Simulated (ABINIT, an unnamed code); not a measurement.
# CsHgF3 (Pm-3m): changed settings of a GW run in ABINIT, part 2 of 2

What do changed inputs do to GW on CsHgF3 (Pm-3m)?

ABINIT 10.8.3; LDA and many-body steps on it, plane waves. Known limits of the many-body steps: not at the basis limit; d shell near the gap, gap tends to lie low; no spin-orbit coupling; coarse k mesh.

So far. Step 2 (Screening, 2×2×2 mesh, 88 bands, screening to 114.3 eV): Local fields lower ε∞ by 7 %. On a Γ-centred mesh this coarse the value itself is usually too large, while a short band sum pulls it down. Step 3 (Base): The gap on the mesh goes from 0.45 eV to 2.37 eV, a correction of +1.93 eV.

## (5) Another k mesh than the file's

Level of this step: G0W0 on LDA, plane waves, norm-conserving pseudopotentials (ABINIT).

run.abi reads:

```
acell 3*1.0 Angstrom
rprim 
  4.570000000000 0.000000000000 0.000000000000
  0.000000000000 4.570000000000 0.000000000000
  0.000000000000 0.000000000000 4.570000000000
ntypat 3
znucl 55 80 9
natom 5
typat 1 2 3 3 3
xred 
  0.000000000000 0.000000000000 0.000000000000
  0.500000000000 0.500000000000 0.500000000000
  0.000000000000 0.500000000000 0.500000000000
  0.500000000000 0.000000000000 0.500000000000
  0.500000000000 0.500000000000 0.000000000000
pp_dirpath "pseudos"
pseudos "Cs.upf, Hg.upf, F.upf"
ecut 36
ngkpt 3 3 3
nshiftk 1
shiftk 0 0 0
kptopt 1
chksymbreak 0
istwfk *1
occopt 1
irdwfk 1
optdriver 4
nband 88
gwcalctyp 0
ecutsigx 36
symsigma 1
nkptgw 2
kptgw 
  0.5000000000 0.5000000000 0.0000000000
  0.0000000000 0.0000000000 0.0000000000
bdgw 
  23 27
  23 28
ecuteps 4.2
irdscr 1
ppmodel 1
indata_prefix "in"
outdata_prefix "out"
tmpdata_prefix "tmp"
```

Launch:

```
$ OMP_NUM_THREADS=1 mpirun -n 4 abinit run.abi > log
```

What it wrote:

```text
.Version 10.8.3 of ABINIT. v10.8.2 released Aug 2026.

 Symmetries : space group Pm -3 m (#221); Bravais cP (primitive cubic)
================================================================================
 Values of the parameters that define the memory need of the present run
     intxc =       0    ionmov =       0      iscf =       7    lmnmax =       8
     lnmax =       8     mgfft =      48  mpssoang =       4    mqgrid =    3001
     natom =       5  nloc_mem =       1    nspden =       1   nspinor =       1
    nsppol =       1      nsym =      48    n1xccc =    2501    ntypat =       3
    occopt =       1   xclevel =       1
-    mband =          88        mffmem =           1         mkmem =           1
       mpw =        6667          nfft =      110592          nkpt =           4
================================================================================
  Rough estimation (10% accuracy) of disk space for files :
================================================================================

--------------------------------------------------------------------------------
------------- Echo of variables that govern the present computation ------------
--------------------------------------------------------------------------------
 -outvars: echo values of preprocessed input variables --------
            acell      1.8897261259E+00  1.8897261259E+00  1.8897261259E+00 Bohr

             bdgw          23      27      23      28
      chksymbreak           0
             ecut      3.60000000E+01 Hartree
          ecuteps      4.20000000E+00 Hartree
         ecutsigx      3.60000000E+01 Hartree
          ecutwfn      3.60000000E+01 Hartree
-          fftalg         312
           irdscr           1
           irdwfk           1

[...]
R(2)=  0.0000000  8.6360484  0.0000000  G(2)=  0.0000000  0.1157937  0.0000000
 R(3)=  0.0000000  0.0000000  8.6360484  G(3)=  0.0000000  0.0000000  0.1157937
 Unit cell volume ucvol=  6.4408799E+02 bohr^3
 Angles (23,13,12)=  9.00000000E+01  9.00000000E+01  9.00000000E+01 degrees

--- Pseudopotential description ------------------------------------------------
- Cs Generated using ONCVPSP code by D. R. Hamann
- 55.00000   9.00000  201201                  znucl, zion, pspdat
12 -1012 3 -1 2328                            pspcod,pspxc,lmax,lloc,mmax
     nproj     2     2     2     2
  pspatm : epsatm=   21.68725381
         --- l  ekb(1:nproj) -->
[...]
pspatm: atomic psp has been read  and splines computed

- Hg Generated using ONCVPSP code by D. R. Hamann
- 80.00000  20.00000  180309                  znucl, zion, pspdat
12 -1012 3 -1 1232                            pspcod,pspxc,lmax,lloc,mmax
     nproj     2     2     2     1
  pspatm : epsatm=   30.57019117
         --- l  ekb(1:nproj) -->
[...]
3    0.991314
 pspatm: atomic psp has been read  and splines computed

- F Generated using ONCVPSP code by D. R. Hamann
-  9.00000   7.00000  201202                  znucl, zion, pspdat
12 -1012 2 -1 824                             pspcod,pspxc,lmax,lloc,mmax
     nproj     2     2     1     0
  pspatm : epsatm=    4.94580260
         --- l  ekb(1:nproj) -->
             0    6.487052    1.061847
             1   -4.029087   -1.312559
             2   -2.364936
 pspatm: atomic psp has been read  and splines computed

   3.35474264E+03                                ecore*ucvol(ha*bohr**3)
--------------------------------------------------------------------------------

--- !ERROR
message: |
    hdr%kptrlatt_orig: [2, 0, 0, 0, 2, 0, 0, 0, 2]
    dtset%kptrlatt_orig: [3, 0, 0, 0, 3, 0, 0, 0, 3]

--- !ERROR
message: |
    hdr%kptrlatt_orig: [2, 0, 0, 0, 2, 0, 0, 0, 2]
    dtset%kptrlatt_orig: [3, 0, 0, 0, 3, 0, 0, 0, 3]

--- from the log ---
hdr%kptrlatt_orig: [2, 0, 0, 0, 2, 0, 0, 0, 2]
    dtset%kptrlatt_orig: [3, 0, 0, 0, 3, 0, 0, 0, 3]
```

The run stopped with an error.

The program's words: hdr%kptrlatt_orig: [2, 0, 0, 0, 2, 0, 0, 0, 2] dtset%kptrlatt_orig: [3, 0, 0, 0, 3, 0, 0, 0, 3]

The fault put into this input: another k mesh than the file's.

## (6) Side by side

```csv
run,mesh,bands,screening cutoff (eV),DFT gap (eV),gap on the mesh (eV),direct (eV),ε∞ used
base,2×2×2,88,114.3,0.445,2.372,5.122,3.36
scissors in G,2×2×2,88,114.3,0.445,2.472,5.234,3.36
```

## (7) What came out

```json
{"base": "2.372 eV", "scissors in G": "2.472 eV", "known limits": "not at the basis limit; d shell near the gap, gap tends to lie low; no spin-orbit coupling; coarse k mesh"}
```

**Reading.** Scissors in G: +0.100 eV against base (keys changed: mbpt_sciss). Bands and cutoff are finite, so the gap is not at the basis limit. The miss can reach some tenths of an eV and take either sign; the mesh is an error of its own. In the G0W0 runs levels were corrected at 2 k points alone, so a gap called «on the mesh» is the least over those, and an edge elsewhere would be missed. The 2×2×2 mesh is coarse for this cell, which bears on the long-range parts of exchange and screening. This is the ideal cubic cell; many perovskites, halides above all, are cubic only on average, and local tilts or off-centring can widen the gap. A d shell, filled or nearly so, lies near the gap. One-shot GW converges very slowly in bands there, not always from below, and on a semilocal start the gap tends to come out low; starts rich in exact exchange can overshoot instead. The many-body steps are scalar-relativistic: spin-orbit coupling is not in them.

[Paths, hosts, dates, memory and timing lines, banners, echoed tables and standing remarks are left out of the program output.]

[Logs are printed without paths, hosts, clocks, repeated set-up lines and the standing remarks that a program may print on its own settings, such as how far it seeks lower states.]

[Runs of the session that timed out or met a known fault of the program may be left out.]

[Hosts, paths, dates, database ids (printed as entryN), source tags and the programs' standing remarks are cut or masked in the printed files.]

[G0W0 gaps are taken among the corrected bands and points alone; a level outside them can change the order at an edge.]

[Where the unnamed code stands beside ABINIT at settings called matched, ABINIT's density can come from a denser mesh and the files from another edition; pairs whose starting gaps differed by over 0.03 eV were left out, so agreement reads better than it is.]
